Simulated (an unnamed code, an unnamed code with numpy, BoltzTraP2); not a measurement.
# Band extrema and thermoelectric coefficients of MgTe, part 4 of 4

Aim: where do the bands of MgTe have their extrema, how heavy are electrons and holes, and what Seebeck coefficient follows?

unnamed code; DFT LDA, scalar-relativistic, plane waves, PAW.

So far, gap on the ground-state mesh (eV): step 2 (a first look on a coarse mesh) 0.356; step 3 (relaxing cell and atoms, k-mesh 10×10×10, smearing width 0.02 eV) 0.390; step 8 (k-mesh 10×10×10, smearing width 0.01 eV, other band count) 0.390.

## (10) The same bands in BoltzTraP2

A public code on the same bands checks the own sums.

This step: DFT LDA, scalar-relativistic, plane waves, PAW; rigid bands, constant relaxation time (BoltzTraP2 26.3.1).

Run with:

```
> btp2 -vv -n 2 interpolate -m 5 -e -0.1 -E 0.1 boltztrap.boltztrap
> btp2 -vv -n 2 integrate interpolation.bt2 200:900:200
```

Numbers of over 12 decimals in the logs are rounded to 6 here.

The log of the run:

```text
[... loader messages cut ...]
INFO    │ successfully loaded a VASP calculation
INFO    │ Fermi energy: 0.304526
INFO    │ Number of independent second-order linear response tensors: 1
INFO    │ Nvalence (before BANDANA) = 26.0
INFO    │ BANDANA output
INFO    │ 10 0.108703 0.297276 True
INFO    │ 11 0.161849 0.297276 True
INFO    │ 12 0.190120 0.297429 True
INFO    │ 13 0.311609 0.459956 True
INFO    │ Nvalence (after BANDANA chops off low and high lying bands) = 6.0
INFO    │ there are 256 irreducible k points in the input
INFO    │ 1280 irreducible k points have been requested
INFO    │ 48 unique rotations
INFO    │ 61440 total k points in the sphere
INFO    │ 1522 irreducible k points have been generated
INFO    │ the interpolation took 0.575 s
INFO    │ about to save the results to <dir>
INFO    │ saving the results took 0.0868 s
INFO    │ successfully loaded a BT2 calculation
INFO    │ Fermi energy: 0.304526
INFO    │ sucessfully loaded interpolation.bt2
INFO    │ rebuilding the bands took 0.895 s
INFO    │ computing the DOS took 0.411 s
INFO    │ smoothing the DOS took 0.000774 s
INFO    │ Temperatures: [200. 400. 600. 800.]
INFO    │ Fermi level from DFT: 0.304526
INFO    │ Refined Fermi level: 0.305002
INFO    │ Intrinsic chemical potential for each T: [0.30500231 0.30500231 0.30737196 0.30825676]
INFO    │ Chemical potentials: [0.1320862  0.13240261 0.13271902 0.13303542 0.13335183 0.13366824
INFO    │  ...
INFO    │ computing the FD moments took 0.535 s
INFO    │ trace output file: interpolation.trace
INFO    │ conductivity/seebeck output file: interpolation.condtens
INFO    │ Hall coefficient output file: interpolation.halltens
INFO    │ JSON output file: interpolation.btj
```

Run time: 6.5 s. Hardware: 2 threads of Intel Xeon Platinum 8375C at 2.90GHz (Ice Lake), shared host; peak memory 0.43 GiB.

Resolved: 1.6 or more steps of the interpolation mesh to the thermal or Fermi wavevector, and some 400 points in the thermal shell; interpolated between the rows of .condtens and .halltens to the stated doping; x, y and z agree. Transport, by row, the first 40 of 48 rows:

```
T (K)  doping (cm^-3, + holes)  mu - E_VBM (eV)  S x (uV/K)  sigma/tau x (1/(Ω m s))  kappa_e/tau x (W/(m K s))  R_H xyz, B along z (cm³/C)  resolved by the mesh
  200                 -1.00e21            1.006        -9.1                  8.48e19                    4.55e14                    -0.00624                    no
  200                 -3.00e20           0.6922       -25.8                  3.38e19                    1.56e14                     -0.0185                    no
  200                 -1.00e20           0.5387         -48                  1.22e19                    5.23e13                     -0.0574                    no
  200                 -3.00e19           0.4513       -98.6                  3.96e18                    1.46e13                      -0.186                    no
  200                 -1.00e19           0.4092      -164.7                  1.26e18                    5.37e12                      -0.594                    no
  200                 -1.00e18           0.3585      -346.1                  1.31e17                    4.92e11                       -5.69                    no
  200                  1.00e18           0.0867         567                  6.85e16                    2.38e11                        5.13                    no
  200                  1.00e19           0.0461       369.4                  6.84e17                    2.40e12                       0.506                    no
  200                  3.00e19           0.0254       277.1                  2.04e18                    7.27e12                       0.165                    no
  200                  1.00e20         -9.00e-4       183.5                  6.41e18                    2.45e13                      0.0485                    no
  200                  3.00e20          -0.0337       116.2                  1.72e19                    6.80e13                      0.0154                    no
  200                  1.00e21           -0.101        54.2                  4.78e19                    2.44e14                     0.00453                    no
  400                 -1.00e21            1.004       -22.9                  8.93e19                    8.97e14                    -0.00571                   yes
  400                 -3.00e20           0.6886       -44.8                  3.27e19                    3.00e14                     -0.0191                    no
  400                 -1.00e20           0.5321       -87.7                  1.17e19                    1.03e14                     -0.0591                    no
  400                 -3.00e19           0.4371        -159                  3.70e18                    2.91e13                      -0.195                    no
  400                 -1.00e19           0.3823      -243.8                  1.25e18                    9.52e12                      -0.584                    no
  400                 -1.00e18            0.297      -400.4                  1.36e17                    3.25e12                       -5.21                    no
  400                  1.00e18           0.1953       510.8                  6.88e16                    5.03e12                         2.4                   yes
  400                  1.00e19           0.1174       458.3                  5.80e17                    4.40e12                       0.468                   yes
  400                  3.00e19           0.0784       366.2                  1.73e18                    1.17e13                       0.156                   yes
  400                  1.00e20            0.033       265.9                  5.64e18                    3.85e13                      0.0462                   yes
  400                  3.00e20          -0.0157       179.3                  1.62e19                    1.15e14                      0.0149                   yes
  400                  1.00e21          -0.0956          97                  4.92e19                    3.98e14                     0.00424                   yes
  600                 -1.00e21            1.001       -34.6                  9.00e19                    1.30e15                    -0.00563                   yes
  600                 -3.00e20           0.6824       -67.8                  3.21e19                    4.33e14                     -0.0192                    no
  600                 -1.00e20           0.5206      -123.1                  1.15e19                    1.45e14                     -0.0588                    no
  600                 -3.00e19           0.4141      -203.4                  3.62e18                    4.80e13                      -0.194                   yes
  600                 -1.00e19           0.3466      -264.4                  1.32e18                    3.52e13                      -0.522                    no
  600                 -1.00e18             0.28      -153.6                  5.11e17                    6.28e13                      -0.969                    no
  600                  1.00e18           0.2595       -19.4                  4.43e17                    7.15e13                      -0.766                    no
  600                  1.00e19           0.1977       371.8                  6.53e17                    5.24e13                       0.177                   yes
  600                  3.00e19            0.143       396.3                  1.63e18                    3.44e13                       0.136                   yes
  600                  1.00e20           0.0778       311.6                  5.26e18                    5.81e13                      0.0442                   yes
  600                  3.00e20           0.0116       222.7                  1.54e19                    1.61e14                      0.0146                   yes
  600                  1.00e21          -0.0844       131.9                  4.82e19                    5.53e14                     0.00419                   yes
  800                 -1.00e21           0.9956       -46.3                  8.98e19                    1.70e15                    -0.00561                   yes
  800                 -3.00e20           0.6735       -88.8                  3.16e19                    5.52e14                     -0.0193                   yes
  800                 -1.00e20           0.5045      -150.8                  1.14e19                    2.01e14                     -0.0581                    no
  800                 -3.00e19           0.3894      -207.4                  3.91e18                    1.38e14                      -0.168                   yes
```

Where its mesh resolves the carriers it lies within 3 µV/K of the own sums, in the mean over directions.

## (11) Transport again, with the gap or the interpolation changed

Another number of star functions tests whether the interpolation has settled.

This step: DFT LDA, scalar-relativistic, plane waves, PAW (unnamed code with numpy post-processing).

This step gave:

```yaml
hole_density_of_states_mass_at_300_k: 4.25 m_e, all valleys
electron_density_of_states_mass_at_300_k: 0.49 m_e, all valleys; rough where light
```

Mean of the diagonal. Seebeck coefficient against n-type doping:

```
n-type doping (cm^-3)  300 K (μV/K)  600 K (μV/K)  900 K (μV/K)
               1.0e17          -549         -99.4         -63.5
               1.0e18          -402          -153         -71.1
               3.0e18          -310          -230         -87.1
               1.0e19          -212          -267          -133
               3.0e19             -          -205          -188
               1.0e20         -67.6          -123          -160
               3.0e20         -34.2         -67.8         -98.3
               1.0e21         -17.7         -34.6         -51.9
```

Mean of the diagonal. The Seebeck coefficient by p-type doping:

```
p-type doping (cm^-3)  300 K (μV/K)  600 K (μV/K)  900 K (μV/K)
               1.0e17           644           -86         -61.8
               1.0e18           618           -21           -54
               3.0e18           526           128           -36
               1.0e19           423           376            31
               3.0e19           330           397           194
               1.0e20           232           312           314
               3.0e20           150           222           264
               1.0e21          74.9           132           173
```

The hot, lightly doped rows show conduction by both carriers. Its onset is set by the gap, which a semilocal level does not get right.

Settings: bands on 20×20×20 points, 683 star functions (2 a point), sums on 90×90×90; no shift of the gap.

For p-type 1e18 cm⁻³ at 900 K the Seebeck coefficient goes from -55 to -54 µV/K.

## (12) Results

* gap: 0.385 eV, indirect
* valence-band maximum: Γ–K at 0.17
* conduction-band minimum: X
* electron masses (mₑ): 0.165, 0.165, 0.459
* electron valleys: 3
* hole masses (mₑ): 0.183, 0.634, 7.29
* hole valleys: 12
* Seebeck coefficient at 300 K, n-type 1e19 cm⁻³ (x, y, z): -211, -211, -211 µV/K
* Seebeck coefficient at 300 K, p-type 1e19 cm⁻³ (x, y, z): 424, 424, 424 µV/K

MgTe has an indirect gap of 0.39 eV at this level, from Γ–K at 0.17 to X, with conductivity masses of 0.21 mₑ (from the curvature) for electrons and 0.42 mₑ for holes. The conduction valley is anisotropic: its heaviest mass is 2.8 times its lightest. At 1e20 cm⁻³ and 300 K the power factor over τ is larger for holes, by a factor of 6.1; equal relaxation times are assumed, which favours heavy bands. At low doping and high temperature, carriers excited across this gap cut the Seebeck coefficient and raise the Lorenz number. BoltzTraP2 and the finer own interpolation differ by 0 µV/K in the median over 7 shared points, 3 at most. Semilocal functionals usually give gaps that are too small, and light masses that are too light along with them. Spin–orbit coupling is left out, which can shift and split bands of the heavier elements.

[Launcher and loader lines and one remark on files are left out of these logs.]

[Logs are printed without paths, hosts, clocks, repeated set-up lines and the standing remarks that a program may print on its own settings, such as how far it seeks lower states.]

[Hosts, paths, dates, database ids (printed as entryN), source tags and the programs' standing remarks are cut or masked in the printed files.]
